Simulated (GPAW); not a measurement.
# Ge K-edge XANES of Ca3GeO (Pm-3m), part 3 of 3

Aim: the dependence of the Ge K near-edge features of Ca3GeO (Pm-3m) on volume.

GPAW 26.7.0; X-ray absorption from dipole matrix elements to empty bands, plane-wave PAW LDA.

So far. Step 4 (Spectrum with XCH, Ge atom 1): The energy difference (zero at 11116 eV) isn't read as a photon energy: for so heavy an absorber the terms left out (the hole's spin, the functional's error) amount to tens of eV or more. Step 6 (Spectrum with XCH, Ge atom 1): Against the first run the r.m.s. difference is 28 %. A shift of +0.8 eV leaves 14 %. The highest intensity below 24 eV goes from 4.0 eV (2.51) to 4.6 eV (2.60).

### 8. Spectrum with XCH, Ge atom 1

Shorter bonds are expected to push antibonding states and scattering resonances up, and longer ones down; the cell is scaled to test that.

Changed against the first core-hole run: volume scale from 1 to 0.97.

Input file xas.py:

```python
import numpy as np
from ase import Atoms
from ase.parallel import parprint, paropen
from gpaw import GPAW, PW, FermiDirac, Mixer, MixerDif, setup_paths
from gpaw.test import gen
setup_paths.insert(0, '.')
gen('Ge', name='fch1s', xcname='LDA', corehole=(1, 0, 1), write_xml=True)
from gpaw.mpi import world
world.barrier()

atoms = Atoms('Ge2Ca6O2',
    cell=[[4.68023916, 0, 4.68023916],
     [0, 4.68023916, 4.68023916],
     [-4.68023916, 0, 4.68023916]],
    scaled_positions=[[0, 0, 0],
     [0.5, 0, 0.5],
     [0.5, 0, 0],
     [0, 0, 0.5],
     [0, 0.5, 0],
     [0.5, 0.5, 0.5],
     [0, 0.5, 0.5],
     [0.5, 0.5, 0],
     [0.25, 0.5, 0.75],
     [0.75, 0.5, 0.25]],
    pbc=True)
atoms.calc = calc = GPAW(legacy_gpaw=True, mode=PW(500), xc='LDA', setups={0: 'fch1s'},
    kpts={'size': (4, 4, 4), 'gamma': True}, occupations=FermiDirac(0.1),
    charge=-1, mixer=Mixer(0.1, 5, 50), maxiter=150,
    convergence={'density': 0.0001}, txt='scf.txt')
energy = atoms.get_potential_energy() + calc.get_reference_energy()
ef = calc.get_fermi_level()
out = dict(energy=energy, fermi=ef, forces=atoms.get_forces().tolist())
parprint(f'all-electron energy {energy:.4f} eV, Fermi level {ef:.4f} eV')
ev = np.array([[calc.get_eigenvalues(k, s) for k in range(len(calc.get_ibz_k_points()))] for s in range(calc.get_number_of_spins())])
out['homo'], out['lumo'], out['counts'] = ev[ev < ef].max(), ev[ev > ef].min(), sorted(set((ev < ef).sum((0, 2)).tolist()))
out['filled'] = (ev[:, 0] < ef).sum(1).tolist()

from ase.units import Ha
from gpaw.xas import dipole_matrix_elements
nb = int(calc.get_number_of_electrons() / 2) + 125
top, nb = nb, nb + 8 + nb // 12
nscf = calc.fixed_density(kpts={'size': (4, 4, 4), 'gamma': True}, nbands=nb,
    convergence={'bands': top, 'eigenstates': 1e-5}, maxiter=60, txt='nscf.txt')
cell = atoms.cell.array
ops = [cell.T @ U.T @ np.linalg.inv(cell.T) for U in nscf.wfs.kd.symmetry.op_scc]
E = np.arange(-6, 34, 0.1)
fwhm = np.interp(E, [4, 25], [1.96, 3.5])
Y, X, zero, highest = 0, 0, 1e9, 1e9
for spin in range(nscf.get_number_of_spins()):
    wfs = nscf.wfs
    A = dipole_matrix_elements(wfs.setups[0])
    eps = np.zeros((wfs.kd.nibzkpts, nb))
    d = np.zeros((3, A.shape[1], wfs.kd.nibzkpts, nb), complex)
    for kpt in wfs.kpt_u:
        if kpt.s == spin and 0 in kpt.P_ani:
            eps[kpt.k] = kpt.eps_n * Ha
            d[:, :, kpt.k] = (kpt.weight * wfs.nspins / 2) ** 0.5 * np.inner(A, kpt.P_ani[0])
    world.sum(eps)
    world.sum(d)
    T = np.einsum('amkn,bmkn->abkn', d, d.conj()).real
    T = sum(np.einsum('ai,ijkn,bj->abkn', R, T, R) for R in ops) / len(ops)
    empty = eps > ef
    zero, highest = min(zero, eps[empty].min()), min(highest, eps[:, top - 1].min())
    lines = [(eps, T, empty)] if spin == 0 else lines + [(eps, T, empty)]
for eps, T, empty in lines:
    f = np.einsum('aakn->akn', T).reshape(3, -1)
    x = eps.ravel() - zero
    w = np.interp(x, E, fwhm) / 2.35482
    g = np.exp(-0.5 * ((E[:, None] - x) / w) ** 2) / (w * (2 * np.pi) ** 0.5)
    Y = Y + (f * empty.ravel()) @ g.T
    X = X + (f * ~empty.ravel()) @ g.T
out.update(E=E.round(2).tolist(), xas=Y.tolist(), xes=X.tolist(), zero=zero, valid=highest - zero, nk=len(eps), nb=nb)
for i in range(0, len(E), 10):
    parprint(f'{E[i]:7.2f}', *(f'{v:10.3e}' for v in Y[:, i]))
import json
with paropen('out.json', 'w') as f:
    json.dump(out, f)
```

Run with:

```console
OMP_NUM_THREADS=1 mpirun -n 2 gpaw python xas.py
```

Numbers of over 12 decimals in the logs are rounded to 6 here.

Output:

```text
Input parameters:
  charge: -1
  convergence: {density: 0.0001}
  kpts: {gamma: True,
         size: (4, 4, 4)}
  maxiter: 150
  mixer: {backend: pulay,
          beta: 0.1,
          method: separate,
          nmaxold: 5,
          weight: 50}
  mode: {ecut: 500.0,
         name: pw}
  occupations: {fixmagmom: False,
                name: fermi-dirac,
                width: 0.1}
  setups: {0: fch1s}

Initialize ...

[...]
*p    :     0.500818
*d    :     0.000000
--------------------------------

Diagonalizing with gridspacing h=0.050

state   all-electron     PAW
-------------------------------
4s:      -0.854104    -0.854489
4p:      -0.499182    -0.499521
*d:                   -0.122195
*f:                   -0.020524
-------------------------------
all-electron energy -217825.8028 eV, Fermi level 7.2731 eV
[...]
32.00  6.167e-08  6.167e-08  6.167e-08
  33.00  6.615e-08  6.615e-08  6.615e-08
[key lines of the parts left out:]
Converged after 81 iterations.
Dipole moment: (0.000000, -0.000000, -0.000000) |e|*Ang
Free energy:    -62.315621
Fermi level: 7.27312
```

It took 2.7 min on 2 MPI ranks of Intel Xeon 6975P-C (Granite Rapids), shared host; peak memory 0.42 GiB.

```
E (eV)  first run  this run
  -2.0       0.00      0.00
  -1.0       0.04      0.03
   0.0       0.22      0.21
   1.0       0.52      0.49
   2.0       0.83      0.75
   3.0       1.73      1.55
   4.0       2.51      2.52
   5.0       1.77      1.96
   6.0       1.51      1.45
   7.0       1.62      1.71
   8.0       0.91      1.18
   9.0       0.42      0.52
  10.0       0.38      0.40
  11.0       0.36      0.39
  12.0       0.35      0.36
  13.0       0.42      0.39
  14.0       0.55      0.50
  15.0       0.67      0.63
  16.0       0.82      0.77
  17.0       1.05      0.97
  18.0       1.25      1.19
  19.0       1.40      1.37
  20.0       1.44      1.48
  21.0       1.25      1.40
  22.0       0.97      1.13
  23.0       0.82      0.90
  24.0       0.74      0.80
  25.0       0.65      0.73
  26.0       0.56      0.63
  27.0       0.50      0.55
```

The scaled spectrum changes by 9 % r.m.s. The highest intensity below 24 eV goes from 4.0 eV (2.51) to 4.2 eV (2.54).

The photon energy of the zero moves by -0.03 eV.

### 9. Reference energy of the supercell

The cell changes for the next run, so it gets a reference energy of its own.

The cell differs from the one that the last finished run ended in (a 6.619 → 6.881 Å, b 6.619 → 6.881 Å, c 6.619 → 6.881 Å).

Input file scf.py:

```python
import numpy as np
from ase import Atoms
from ase.parallel import parprint, paropen
from gpaw import GPAW, PW, FermiDirac, Mixer, MixerDif, setup_paths
from gpaw.test import gen
setup_paths.insert(0, '.')
gen('Ge', name='nch1s', xcname='LDA', corehole=(1, 0, 0), write_xml=True)
from gpaw.mpi import world
world.barrier()

atoms = Atoms('Ge2Ca6O2',
    cell=[[4.86578558, 0, 4.86578558],
     [0, 4.86578558, 4.86578558],
     [-4.86578558, 0, 4.86578558]],
    scaled_positions=[[0, 0, 0],
     [0.5, 0, 0.5],
     [0.5, 0, 0],
     [0, 0, 0.5],
     [0, 0.5, 0],
     [0.5, 0.5, 0.5],
     [0, 0.5, 0.5],
     [0.5, 0.5, 0],
     [0.25, 0.5, 0.75],
     [0.75, 0.5, 0.25]],
    pbc=True)
atoms.calc = calc = GPAW(legacy_gpaw=True, mode=PW(500), xc='LDA', setups={0: 'nch1s'},
    kpts={'size': (4, 4, 4), 'gamma': True}, occupations=FermiDirac(0.1),
    charge=0, mixer=Mixer(0.1, 5, 50), maxiter=150,
    convergence={'density': 0.0001}, txt='scf.txt')
energy = atoms.get_potential_energy() + calc.get_reference_energy()
ef = calc.get_fermi_level()
out = dict(energy=energy, fermi=ef, forces=atoms.get_forces().tolist())
parprint(f'all-electron energy {energy:.4f} eV, Fermi level {ef:.4f} eV')
ev = np.array([[calc.get_eigenvalues(k, s) for k in range(len(calc.get_ibz_k_points()))] for s in range(calc.get_number_of_spins())])
out['homo'], out['lumo'], out['counts'] = ev[ev < ef].max(), ev[ev > ef].min(), sorted(set((ev < ef).sum((0, 2)).tolist()))
out['filled'] = (ev[:, 0] < ef).sum(1).tolist()
import json
with paropen('out.json', 'w') as f:
    json.dump(out, f)
```

Run with:

```console
OMP_NUM_THREADS=1 mpirun -n 2 gpaw python scf.py
```

Output:

```text
Input parameters:
  convergence: {density: 0.0001}
  kpts: {gamma: True,
         size: (4, 4, 4)}
  maxiter: 150
  mixer: {backend: pulay,
          beta: 0.1,
          method: separate,
          nmaxold: 5,
          weight: 50}
  mode: {ecut: 500.0,
         name: pw}
  occupations: {fixmagmom: False,
                name: fermi-dirac,
                width: 0.1}
  setups: {0: nch1s}

Initialize ...

[...]
4s(2) :    -0.438785     1.111852
*s    :     0.561215
4p(2) :    -0.148734     1.010717
*p    :     0.851266
*d    :     0.000000
--------------------------------

Diagonalizing with gridspacing h=0.050

state   all-electron     PAW
-------------------------------
4s:      -0.438785    -0.439067
4p:      -0.148734    -0.148919
*d:                    0.033272
*f:                    0.068661
-------------------------------
all-electron energy -228941.3395 eV, Fermi level 5.5678 eV
[key lines of the parts left out:]
Converged after 23 iterations.
Dipole moment: (-0.000000, -0.000000, -0.000000) |e|*Ang
Free energy:    -51.417765
Fermi level: 5.56779
```

Run time: 32 s. Hardware: 2 MPI ranks; peak memory 0.29 GiB; 65 s of CPU time.

Reference energy: -228941.340 eV with the cores included.

### 10. Spectrum with XCH, Ge atom 1

Shorter bonds are expected to push antibonding states and scattering resonances up, and longer ones down; the cell is scaled to test that.

Changed against the first core-hole run: volume scale from 1 to 1.09.

Changes to xas.py since step 8:

```diff
@@ -11,5 +11,5 @@
 atoms = Atoms('Ge2Ca6O2',
-    cell=[[4.68023916, 0, 4.68023916],
-     [0, 4.68023916, 4.68023916],
-     [-4.68023916, 0, 4.68023916]],
+    cell=[[4.86578558, 0, 4.86578558],
+     [0, 4.86578558, 4.86578558],
+     [-4.86578558, 0, 4.86578558]],
     scaled_positions=[[0, 0, 0],
@@ -39,3 +39,3 @@
 from gpaw.xas import dipole_matrix_elements
-nb = int(calc.get_number_of_electrons() / 2) + 125
+nb = int(calc.get_number_of_electrons() / 2) + 140
 top, nb = nb, nb + 8 + nb // 12
```

Run with:

```console
OMP_NUM_THREADS=1 mpirun -n 2 gpaw python xas.py
```

Output:

```text
Input parameters:
  charge: -1
  convergence: {density: 0.0001}
  kpts: {gamma: True,
         size: (4, 4, 4)}
  maxiter: 150
  mixer: {backend: pulay,
          beta: 0.1,
          method: separate,
          nmaxold: 5,
          weight: 50}
  mode: {ecut: 500.0,
         name: pw}
  occupations: {fixmagmom: False,
                name: fermi-dirac,
                width: 0.1}
  setups: {0: fch1s}

Initialize ...

[... PAW data sets ...]

Reference energy: -217763.541550  # eV

Spin-paired calculation

[... convergence settings ...]
Symmetries present (total): 48
[...]
iter: 143   -61.313498c  -6.47  -6.02c
iter: 144   -61.313488c  -6.52  -5.77c
[...]
iter: 149   -61.313511c  -6.98  -5.62c
iter: 150   -61.313524c  -7.19  -5.49c

Did not converge!

Here are some tips:

1) Make sure the geometry and spin-state is physically sound.
2) Use less aggressive density mixing.
3) Solve the eigenvalue problem more accurately at each scf-step.
4) Use a smoother distribution function for the occupation numbers.
5) Try adding more empty states.
6) Use enough k-points.
7) Don't let your structure optimization algorithm take too large steps.
8) Solve the Poisson equation more accurately.
9) Better initial guess for the wave functions.

See details here:
```

The job ended after 3.3 min (2 MPI ranks; peak memory 0.28 GiB).

No converged result was reached; the numbers in the log don't describe the system.

The iterations didn't settle within their limit, so this step gives no result.

### 11. The volumes side by side

```
volume  nearest distance (Å)  shift of the zero (eV)  maximum 1 (eV above own zero)  maximum 2 (eV above own zero)  maximum 3 (eV above own zero)
  0.91                 3.240                   -0.11                            4.6                            7.6                           21.2
  0.97                 3.309                   -0.03                            4.2                            7.0                           20.2
     1                 3.343                   +0.00                            4.0                            6.8                           19.8
```

The curves, each shifted by its zero's change so that they share one photon-energy axis, counted from the zero at V × 1:

```
E (eV)  V × 0.91  V × 0.97  V × 1
  -2.0      0.00      0.00   0.00
  -1.0      0.04      0.04   0.04
   0.0      0.22      0.22   0.22
   1.0      0.47      0.50   0.52
   2.0      0.66      0.77   0.83
   3.0      1.30      1.59   1.73
   4.0      2.43      2.52   2.51
   5.0      2.28      1.93   1.77
   6.0      1.44      1.45   1.51
   7.0      1.67      1.70   1.62
   8.0      1.63      1.16   0.91
   9.0      0.86      0.52   0.42
  10.0      0.48      0.40   0.38
  11.0      0.45      0.39   0.36
  12.0      0.40      0.36   0.35
  13.0      0.37      0.39   0.42
  14.0      0.42      0.51   0.55
  15.0      0.55      0.64   0.67
  16.0      0.68      0.77   0.82
  17.0      0.83      0.98   1.05
  18.0      1.06      1.20   1.25
  19.0      1.27      1.37   1.40
  20.0      1.45      1.48   1.44
  21.0      1.57      1.40   1.25
  22.0      1.47      1.12   0.97
  23.0      1.19      0.90   0.82
  24.0      0.96      0.80   0.74
  25.0      0.86      0.73   0.65
  26.0      0.79      0.63   0.56
```

### 12. Summary of results

| Property | Result |
| --- | --- |
| absorber and edge | Ge K, atom 1 of the ground-state input (counted from 1) |
| surroundings | 12 Ca at 3.34 Å (cuboctahedral, site symmetry m-3m) |
| highest intensity below 24 eV | 4.0 eV above the zero, height 2.51 |

From V × 0.91 to V × 1 the nearest distance grows by 0.103 Å and the zero moves by +0.11 eV. Above their own zero, the maxima move from 4.6 to 4.0 eV, from 7.6 to 6.8 eV and from 21.2 to 19.8 eV. The one highest in energy moves most, in the direction that the rule ΔE·R² ≈ constant for scattering resonances gives. The Ge K edge of atom 1, with 12 Ca at 3.34 Å (cuboctahedral, site symmetry m-3m), has its highest intensity of the first 24 eV at 4.0 eV above the zero, 2.5 times the mean level of the first 20 eV (Gaussian full width 1.96 eV up to 4 eV, rising linearly to 3.5 eV at 25 eV). The script folds with a Gaussian, whereas the core hole's own line is a Lorentzian, so the onset is too steep and the first peak too high. The unit cell's mesh shows no gap over 0.35 eV. That is right for a metallic compound; for a small-gap or correlated insulator it would be the fault of the functional or of the assumed magnetic order, and the hole would be screened too well. The mesh is coarse (0.33 Å⁻¹ between points), so small maxima may be mesh ripples. Lifetime broadening is put in by hand, and intensities beyond about 20 eV depend on it and on the partial waves. The structure is a published determination, not relaxed.

[Banner, clock and machine lines of the logs are left out without a mark of their own.]

[Logs are printed without paths, hosts, clocks, repeated set-up lines and the standing remarks that a program may print on its own settings, such as how far it seeks lower states.]

[Hosts, paths, dates, database ids (printed as entryN), source tags and the programs' standing remarks are cut or masked in the printed files.]

[Lists of maxima count a maximum above −3 eV only where it reaches 4 % of the highest in the window and stands out from its surroundings by 2 % of it (1.5 % where it reaches 55 %); shoulders and weaker maxima are passed over, and of the rest the first, up to two pre-edge ones and the few strongest are named.]
